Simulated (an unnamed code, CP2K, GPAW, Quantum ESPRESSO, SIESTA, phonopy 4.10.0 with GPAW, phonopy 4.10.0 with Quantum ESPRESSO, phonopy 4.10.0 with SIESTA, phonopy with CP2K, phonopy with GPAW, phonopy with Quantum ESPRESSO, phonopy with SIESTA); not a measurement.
## Zr (Zirconium): modes at Γ in several programs

Is this structure of Zr (Zirconium) stable at the zone centre, and do the programs agree?

Program: the unnamed code. Level of theory: DFT PBE, scalar-relativistic, plane waves, PAW (first level). Results are calculated unless marked as measured.

Report form: the programs' logs are mostly left out.

## (1) Starting point

It takes space group P6_3/mmc (No. 194, hexagonal). The conventional cell has a = 3.232 Å, b = 3.232 Å, c = 5.147 Å, α = 90.00°, β = 90.00°, γ = 120.00°. Nearest to Zr lie 12 Zr at 3.18 to 3.23 Å.

## (2) A first look

A cheap run with smearing and empty bands tells whether the crystal has a gap, which sets the smearing width and the k meshes later on.

input.yaml reads:

```yaml
crystal:
  lattice:
    - [3.232, 0.0, 0.0]
    - [-1.616, 2.79899411, 0.0]
    - [0.0, 0.0, 5.147]
  atoms:
    - { symbol: Zr, position: [0.33333333, 0.66666667, 0.25] }
    - { symbol: Zr, position: [0.66666667, 0.33333333, 0.75] }
kpoints:
  mp_grid: { grid: [6, 6, 4] }
hamiltonian:
  xc: pbe
scf:
  occupations: { method: gaussian, width: 0.1 }
output:
  forces: true
  stress: true
  eigenvalues: true
```

Command:

```sh
$ dft run input.yaml --threads 4 --pin off --max-ram 9216MiB --backend cpu --events-out ev --progress --plain --runs-dir out
```

Elapsed: 0.32 s, on 4 threads of Intel Xeon Platinum 8488C (Sapphire Rapids), shared host; peak memory 0.37 GiB; 0.8 s of CPU time.

Numbers from this step:

- pressure: 0.2472 GPa
- volume per atom: 23.28 Å³
- gap on the k-mesh: 0 eV

No gap opens on this mesh, so smearing is kept; the start stands at 0.25 GPa.

## (3) Relaxing the cell and atoms

Harmonic phonons need atoms free of forces, and the cell at zero pressure is wanted, so the reference level first brings cell and atoms to rest.

input.yaml, the sections that differ from step 2:

```yaml
kpoints:
  mp_grid: { grid: [15, 15, 8] }
output:
  forces: true
  stress: true
  eigenvalues: true
  write_density: true
  write_potential: true
  elf: true
  volumetric_format: npy
relax:
  adjacent_minimum: "off"
  f_tol: 0.005
  max_steps: 80
  cell: { stress_tol: 0.05 }
# crystal, hamiltonian, scf: as in step 2
```

Elapsed: 4.1 s, on 4 threads; peak memory 0.46 GiB; 15 s of CPU time.

Step by step:

| step | energy less that of the first step (eV) | largest force component (eV/Å) | pressure (GPa) | volume (Å³) |
| --- | --- | --- | --- | --- |
| 1 | 0.0000 | 0.0000 | 0.45 | 46.56 |
| 2 | 0.0000 | 0.0000 | -0.53 | 47.04 |
| 3 | -0.0005 | 0.0000 | -0.03 | 46.78 |
| 4* | -0.0005 | 0.0000 | -0.03 | 46.78 |

Relaxation steps marked * repeat the geometry before them on a plane-wave basis chosen anew for their cell, so energy and pressure can jump there.

The run keeps the 24 symmetry operations that it works with, so distortions that break them were not tested.

| conventional cell, symmetrised | before | after | change |
| --- | --- | --- | --- |
| a (Å) | 3.232 | 3.233 | +0.0 % |
| b (Å) | 3.232 | 3.233 | +0.0 % |
| c (Å) | 5.147 | 5.169 | +0.4 % |
| volume (Å³/atom) | 23.28 | 23.39 | +0.5 % |

Final coordinates:

```xyz
2
Lattice="3.2328 0.0000 0.0000 -1.6164 2.7997 0.0000 0.0000 0.0000 5.1691" Properties=species:S:1:pos:R:3 pbc="T T T"
Zr    0.0000    1.8665    1.2923
Zr    1.6164    0.9332    3.8768
```

Worked out from the results:

```
pressure        : -0.02759 GPa
volume per atom : 23.39 Å³
```

## (4) Tight relaxation

Linear response wants forces and stress near zero, so the relaxation is tightened. Mesh or smearing change with it, which can move the cell a little.

input.yaml reads:

```yaml
crystal:
  lattice:
    - [3.2327898637, 0.0, 0.0]
    - [-1.6163949318, 2.799678147, 0.0]
    - [0.0, 0.0, 5.1691199837]
  atoms:
    - { symbol: Zr, position: [0.3333333333, 0.6666666667, 0.25] }
    - { symbol: Zr, position: [0.6666666667, 0.3333333333, 0.75] }
kpoints:
  mp_grid: { grid: [15, 15, 8] }
hamiltonian:
  xc: pbe
scf:
  occupations: { method: methfessel_paxton, width: 0.15 }
output:
  forces: true
  stress: true
  eigenvalues: true
relax:
  adjacent_minimum: "off"
  f_tol: 0.001
  max_steps: 60
  cell: { stress_tol: 0.01 }
```

The job ended after 3.5 s (4 threads; peak memory 0.48 GiB).

Little changed from the start: no atom moved by 0.005 Å and no cell edge by 0.1 %.

Worked out from the results:

```yaml
pressure: 0.001793 GPa
volume_per_atom: 23.38 Å³
```

The pressure is down to 0.002 GPa, small enough for phonons.

## (5) Reference phonons by linear response

Linear response needs no supercell and no finite shift, so it serves as the reference.

input.yaml reads:

```yaml
crystal:
  lattice:
    - [3.2317805791, 0.0, 0.0]
    - [-1.6158902895, 2.798804081, 0.0]
    - [0.0, 0.0, 5.1701785467]
  atoms:
    - { symbol: Zr, position: [0.3333333333, 0.6666666667, 0.25] }
    - { symbol: Zr, position: [0.6666666667, 0.3333333333, 0.75] }
kpoints:
  mp_grid: { grid: [15, 15, 8] }
hamiltonian:
  xc: pbe
scf:
  occupations: { method: fermi_dirac, width: 0.1 }
output:
  eigenvalues: true
phonons:
  method: dfpt
```

Wall time 13 s (4 threads); peak memory 1.2 GiB.

Numbers from this step:

* sum-rule residual before enforcement: 8.94e-4 eV/Å²
* highest optical zone-centre mode (no LO-TO term): 154.7 cm⁻¹
* lowest optical zone-centre mode: 70.63 cm⁻¹

No LO-TO term; unit eigenvectors of the mass-weighted matrix. Modes at Γ:

```
mode  frequency (cm⁻¹)
   1               0.0
   2               0.0
   3               0.0
   4              70.6
   5              70.6
   6             154.7
```

Displacements in mode 5 (70.6 cm⁻¹), the largest set to 1:
```
Zr1  0.00  1.00  0.00
Zr2  0.00 -1.00  0.00
```

Displacements in mode 6 (154.7 cm⁻¹), the largest set to 1:
```
Zr1  0.00  0.00  1.00
Zr2  0.00  0.00 -1.00
```

The lowest optical mode at Γ lies at 71 cm⁻¹.

## (6) Relaxing the cell, Quantum ESPRESSO PBE

A level has its own equilibrium cell, which is sought here; levels that aren't relaxed below take the first one's cell. Plane waves with GBRV ultrasoft potentials: the basis doesn't move with the atoms and converges with the cutoff.

This step: DFT PBE, plane waves, GBRV ultrasoft pseudopotentials (Quantum ESPRESSO 7.5).

relax.py reads:

```python
import os
import numpy as np
from ase.io import read, write
from ase.calculators.espresso import Espresso, EspressoProfile
from ase.constraints import FixSymmetry
from ase.optimize import BFGS
from ase.filters import FrechetCellFilter

def calculator(label):
    return Espresso(profile=EspressoProfile(command='mpirun -n 4 pw.x -nk 4', pseudo_dir=os.path.abspath('pseudo')), directory=label,
                    pseudopotentials={'Zr': 'Zr.upf'}, kpts=(15, 15, 8),
                    input_data=dict(ecutwfc=54.0, ecutrho=324.0, occupations='smearing', smearing='fd', degauss=0.00735, conv_thr=1e-10,
                                    mixing_beta=0.7, electron_maxstep=200, tprnfor=True, tstress=True))

atoms = read('POSCAR')
atoms.set_constraint(FixSymmetry(atoms, symprec=1e-3))
atoms.calc = calculator('relax')
opt = BFGS(FrechetCellFilter(atoms), trajectory='relax.traj')
if not opt.run(fmax=0.002, steps=80):
    raise RuntimeError('relaxation not converged')
print('cell', atoms.cell.cellpar().round(4), 'volume per atom', round(atoms.get_volume() / len(atoms), 4))
```

POSCAR reads:

```
Zr
 1.0000000000000000
     3.2317805790864385   -0.0000000000288585    0.0000000000000000
    -1.6158902895182270    2.7988040809604691    0.0000000000000000
     0.0000000000000000    0.0000000000000000    5.1701785467040864
 Zr 
   2
Direct
  0.3333333333333333  0.6666666666666666  0.2500000000000000
  0.6666666666666665  0.3333333333333333  0.7500000000000000
```

Command:

```sh
$ python relax.py
```

Relaxation path:

```csv
step,energy less that of the first step (eV),volume (Å³)
1,0.0000,46.76
2,0.0000,46.77
3,0.0000,46.81
4,0.0000,46.80
5,0.0000,46.79
```

| conventional cell, symmetrised | before | after | change |
| --- | --- | --- | --- |
| a (Å) | 3.232 | 3.230 | -0.1 % |
| b (Å) | 3.232 | 3.230 | -0.1 % |
| c (Å) | 5.170 | 5.178 | +0.1 % |
| volume (Å³/atom) | 23.38 | 23.39 | +0.0 % |

The relaxed structure:

```xyz
2
Lattice="3.2301 0.0000 0.0000 -1.6151 2.7974 0.0000 0.0000 0.0000 5.1779" Properties=species:S:1:pos:R:3 pbc="T T T"
Zr    0.0000    1.8649    1.2945
Zr    1.6151    0.9325    3.8834
```

Worked out from the results:

```
volume per atom : 23.39 Å³
```

Its volume is that of the first level within 0.05 %. The cutoff is raised for this step, since the stress converges more slowly than the forces and a low one would shrink the cell.

## (7) Forces on displaced atoms, Quantum ESPRESSO PBE (own cell)

At the zone centre all cells move alike, so single atoms of the unit cell are moved, by 0.03 Å along the few directions that symmetry leaves unlike.

forces.py reads:

```python
import os
import numpy as np
from ase.io import read, write
from ase.calculators.espresso import Espresso, EspressoProfile
from glob import glob

def calculator(label):
    return Espresso(profile=EspressoProfile(command='mpirun -n 4 pw.x -nk 4', pseudo_dir=os.path.abspath('pseudo')), directory=label,
                    pseudopotentials={'Zr': 'Zr.upf'}, kpts=(15, 15, 8),
                    input_data=dict(ecutwfc=40.0, ecutrho=240.0, occupations='smearing', smearing='fd', degauss=0.00735, conv_thr=1e-10,
                                    mixing_beta=0.7, electron_maxstep=200, tprnfor=True, tstress=False))

forces = []
for name in sorted(glob('POSCAR-*')):
    atoms = read(name, format='vasp')
    atoms.calc = calculator(name.replace('POSCAR', 'disp'))
    forces.append(atoms.get_forces())
    print(name, 'energy', round(atoms.get_potential_energy(), 6), 'eV  largest force', round(float(abs(forces[-1]).max()), 5), 'eV/A', flush=True)
np.save('forces.npy', np.array(forces))
```

POSCAR reads:

```
Zr
 1.0000000000000000
     3.2301135799603999    0.0000000000000000    0.0000000000000000
    -1.6150567899802000    2.7973604173548035    0.0000000000000000
     0.0000000000000000    0.0000000000000000    5.1779311999999988
 Zr 
   2
Direct
  0.3333333333333334  0.6666666666666667  0.2500000000000000
  0.6666666666666666  0.3333333333333334  0.7499999999999999
```

displace.py reads:

```python
import phonopy
from phonopy.interface.calculator import read_crystal_structure, write_supercells_with_displacements

cell, info = read_crystal_structure('POSCAR', interface_mode='vasp')
ph = phonopy.Phonopy(cell, supercell_matrix=[1, 1, 1], primitive_matrix='P')
ph.generate_displacements(distance=0.03)
write_supercells_with_displacements('vasp', ph.supercell, ph.supercells_with_displacements)
ph.save('phonopy_disp.yaml')
print(len(ph.supercells_with_displacements), 'displaced supercells of', len(ph.supercell), 'atoms')
```

Command:

```sh
$ python displace.py
$ python forces.py
```

Hardware: 4 MPI ranks.

The largest force component is 0.10 eV/Å. The forces are taken at 40 Ry, well under the cutoff of the relaxation, so they carry a larger basis error.

## (8) From forces to phonons, Quantum ESPRESSO PBE (own cell)

Forces over shifts give the constants, symmetry fills in the rest, and the drift of the forces is removed so that the acoustic modes vanish at Γ.

phonons.py reads:

```python
import numpy as np
import phonopy

ph = phonopy.load('phonopy_disp.yaml', produce_fc=False, is_nac=False)
f = np.load('forces.npy')
ph.forces = f - f.mean(axis=1, keepdims=True)
ph.produce_force_constants()
ph.symmetrize_force_constants()
ph.run_qpoints([[0, 0, 0]])
print('THz', np.round(ph.qpoints.frequencies[0], 3))
ph.set_irreps([0, 0, 0], degeneracy_tolerance=0.05)
ph.show_irreps()
```

Command:

```sh
$ python phonons.py
```

Numbers from this step:

```yaml
highest_optical_zone_centre_mode_no_lo_to_term: 154.3 cm⁻¹
lowest_optical_zone_centre_mode: 70.51 cm⁻¹
```

No LO-TO term; unit eigenvectors of the mass-weighted matrix. Modes at Γ:

```csv
mode,frequency (cm⁻¹)
1,0.0
2,0.0
3,0.0
4,70.5
5,70.5
6,154.3
```

The highest optical mode goes from 154.7 cm⁻¹ in the first level to 154.3 cm⁻¹ in its own cell, of the same volume.

## (9) Side by side: unnamed-code PBE and Quantum ESPRESSO PBE GBRV ultrasoft 40 (own cell)

Modes are matched by rank at each shared wavevector, so modes of unlike symmetry can be paired where their order differs.

Worked out from the results:

```
root-mean-square difference : 0.28 cm⁻¹
largest difference          : 0.46 cm⁻¹
```

Mode numbers are those of the first run; the acoustic modes at Γ are left out. Frequencies side by side, by row:

```csv
q (reciprocal lattice),mode,unnamed-code PBE (cm⁻¹),Quantum ESPRESSO PBE GBRV ultrasoft 40 (own cell) (cm⁻¹)
0 0 0,4,70.63,70.51
0 0 0,5,70.63,70.51
0 0 0,6,154.7,154.3
```

The largest difference on the solved modes is 0.46 cm⁻¹, 0.30 % of the first level's highest frequency.

## (10) Forces on displaced atoms, GPAW PBE

Plane waves don't move with the atoms and converge with the cutoff; the PAW setups add fixed atomic parts.

This step: DFT PBE, scalar-relativistic, plane waves, GPAW PAW setups (GPAW 26.7.0).

forces.py reads:

```python
import os
import numpy as np
from ase.io import read, write
from gpaw import GPAW, PW, FermiDirac
from glob import glob
from ase.parallel import parprint, world

def calculator(label):
    return GPAW(mode=PW(500), xc='PBE', kpts={'size': (15, 15, 8), 'gamma': True}, occupations=FermiDirac(0.1),
                convergence={'forces': 1e-4, 'density': 1e-7}, maxiter=200, txt=label + '.txt')

forces = []
for name in sorted(glob('POSCAR-*')):
    atoms = read(name, format='vasp')
    atoms.calc = calculator(name.replace('POSCAR', 'disp'))
    forces.append(atoms.get_forces())
    parprint(name, 'energy', round(atoms.get_potential_energy(), 6), 'eV  largest force', round(float(abs(forces[-1]).max()), 5), 'eV/A', flush=True)
if world.rank == 0:
    np.save('forces.npy', np.array(forces))
```

POSCAR reads:

```
Zr
 1.0000000000000000
     3.2317805790864385   -0.0000000000288585    0.0000000000000000
    -1.6158902895182270    2.7988040809604691    0.0000000000000000
     0.0000000000000000    0.0000000000000000    5.1701785467040864
 Zr 
   2
Direct
  0.3333333333333333  0.6666666666666666  0.2500000000000000
  0.6666666666666665  0.3333333333333333  0.7500000000000000
```

displace.py is that of step 7.

Command:

```sh
$ python displace.py
$ mpirun -n 4 gpaw python forces.py
```

Worked out from the results:

```
net force left over, by displaced cell : 1.00e-5 eV/Å
```

The largest force component is 0.10 eV/Å.

## (11) Force constants by phonopy, GPAW PBE

phonons.py is that of step 8.

Command:

```sh
$ python phonons.py
```

Worked out from the results:

```
highest optical zone-centre mode (no LO-TO term) : 153.9 cm⁻¹
lowest optical zone-centre mode                  : 71.11 cm⁻¹
```

No LO-TO term; unit eigenvectors of the mass-weighted matrix. Modes at Γ:

| mode | frequency (cm⁻¹) |
| --- | --- |
| 1 | 0.0 |
| 2 | 0.0 |
| 3 | 0.0 |
| 4 | 71.1 |
| 5 | 71.1 |
| 6 | 153.9 |

The highest optical mode goes from 154.7 cm⁻¹ in the first level to 153.9 cm⁻¹ in the same cell.

## (12) The two compared: unnamed-code PBE and GPAW PBE 500

Modes are paired by rank here, not by symmetry.

Worked out from the results:

```yaml
root_mean_square_difference: 0.61 cm⁻¹
largest_difference: 0.81 cm⁻¹
```

Mode numbers are those of the first run; the acoustic modes at Γ are left out. Frequencies side by side, by row:

| q (reciprocal lattice) | mode | unnamed-code PBE (cm⁻¹) | GPAW PBE 500 (cm⁻¹) |
| --- | --- | --- | --- |
| 0 0 0 | 4 | 70.63 | 71.11 |
| 0 0 0 | 5 | 70.63 | 71.11 |
| 0 0 0 | 6 | 154.7 | 153.9 |

The largest difference on the solved modes is 0.81 cm⁻¹, 0.52 % of the first level's highest frequency.

## (13) Displaced cells, SIESTA PBE DZP

Strictly confined atomic orbitals (DZP) keep the basis small; forces then carry an error of the basis and a ripple from the real-space grid.

This step: DFT PBE, numerical atomic orbitals (DZP), PseudoDojo norm-conserving pseudopotentials converted to PSML (SIESTA 5.4.2).

forces.py reads:

```python
import os
import numpy as np
from ase.io import read, write
from ase.units import Rydberg
from ase.calculators.siesta import Siesta
from ase.calculators.siesta.parameters import Species
from glob import glob

def calculator(label):
    return Siesta(label='siesta', directory=label, command='mpirun -n 4 siesta < PREFIX.fdf > PREFIX.out', xc='PBE', basis_set='DZP',
                  energy_shift=0.01 * Rydberg, mesh_cutoff=800 * Rydberg, spin='non-polarized', pseudo_path=os.path.abspath('pseudo'), symlink_pseudos=True,
                  species=[Species(symbol=e, basis_set='DZP', pseudopotential=e + '.psml') for e in ['Zr']],
                  fdf_arguments={'kgrid.MonkhorstPack': ['15 0 0 0.0', '0 15 0 0.0', '0 0 8 0.0'], 'SCF.DM.Tolerance': 1e-6, 'MaxSCFIterations': 200, 'SCF.MustConverge': True,
                                 'ElectronicTemperature': '0.1 eV', 'SCF.Mixer.Weight': 0.2, 'SCF.Mixer.History': 8, 'Diag.ParallelOverK': True,
                                 'Grid.CellSampling': ['0.5 0.5 0.0', '0.5 0.0 0.5', '0.0 0.5 0.5']})

forces = []
for name in sorted(glob('POSCAR-*')):
    atoms = read(name, format='vasp')
    atoms.calc = calculator(name.replace('POSCAR', 'disp'))
    forces.append(atoms.get_forces())
    print(name, 'energy', round(atoms.get_potential_energy(), 6), 'eV  largest force', round(float(abs(forces[-1]).max()), 5), 'eV/A', flush=True)
np.save('forces.npy', np.array(forces))
```

POSCAR is that of step 10.

displace.py is that of step 10.

Command:

```sh
$ python displace.py
$ python forces.py
```

Hardware: 4 MPI ranks.

Numbers from this step:

| Property | Result |
| --- | --- |
| net force left over, by displaced cell | 9.00e-5 eV/Å |

The largest force component is 0.12 eV/Å.

## (14) Force constants by phonopy, SIESTA PBE DZP

phonons.py is that of step 11.

Command:

```sh
$ python phonons.py
```

Worked out from the results:

```yaml
highest_optical_zone_centre_mode_no_lo_to_term: 167.4 cm⁻¹
lowest_optical_zone_centre_mode: 73.65 cm⁻¹
```

No LO-TO term; unit eigenvectors of the mass-weighted matrix. Modes at Γ:

```
mode  frequency (cm⁻¹)
   1               0.0
   2               0.0
   3               0.0
   4              73.6
   5              73.6
   6             167.4
```

Displacements in mode 5 (73.6 cm⁻¹), the largest set to 1:
```
Zr1  0.00 -1.00  0.00
Zr2  0.00  1.00  0.00
```

Displacements in mode 6 (167.4 cm⁻¹), the largest set to 1:
```
Zr1  0.00  0.00  1.00
Zr2  0.00  0.00 -1.00
```

The highest optical mode goes from 155 cm⁻¹ in the first level to 167 cm⁻¹ in the same cell.

## (15) The two compared: unnamed-code PBE and SIESTA PBE DZP

Worked out from the results:

| Property | Result |
| --- | --- |
| root-mean-square difference | 7.72 cm⁻¹ |
| largest difference | 12.67 cm⁻¹ |

Mode numbers are those of the first run; the acoustic modes at Γ are left out. Frequencies side by side, by row:

```
q (reciprocal lattice)  mode  unnamed PBE (cm⁻¹)  SIESTA PBE DZP (cm⁻¹)
                 0 0 0     4              70.63                  73.65
                 0 0 0     5              70.63                  73.65
                 0 0 0     6              154.7                  167.4
```

The largest difference on the solved modes is 12.7 cm⁻¹, 8.2 % of the first level's highest frequency, between 155 and 167 cm⁻¹ as paired by rank.

(Part 1 of 2 ends here.)

[Host names and launcher messages were left out of these logs when they were recorded.]

[Logs are printed without paths, hosts, clocks, repeated set-up lines and the standing remarks that a program may print on its own settings, such as how far it seeks lower states.]

[Hosts, paths, dates, database ids (printed as entryN), source tags and the programs' standing remarks are cut or masked in the printed files.]
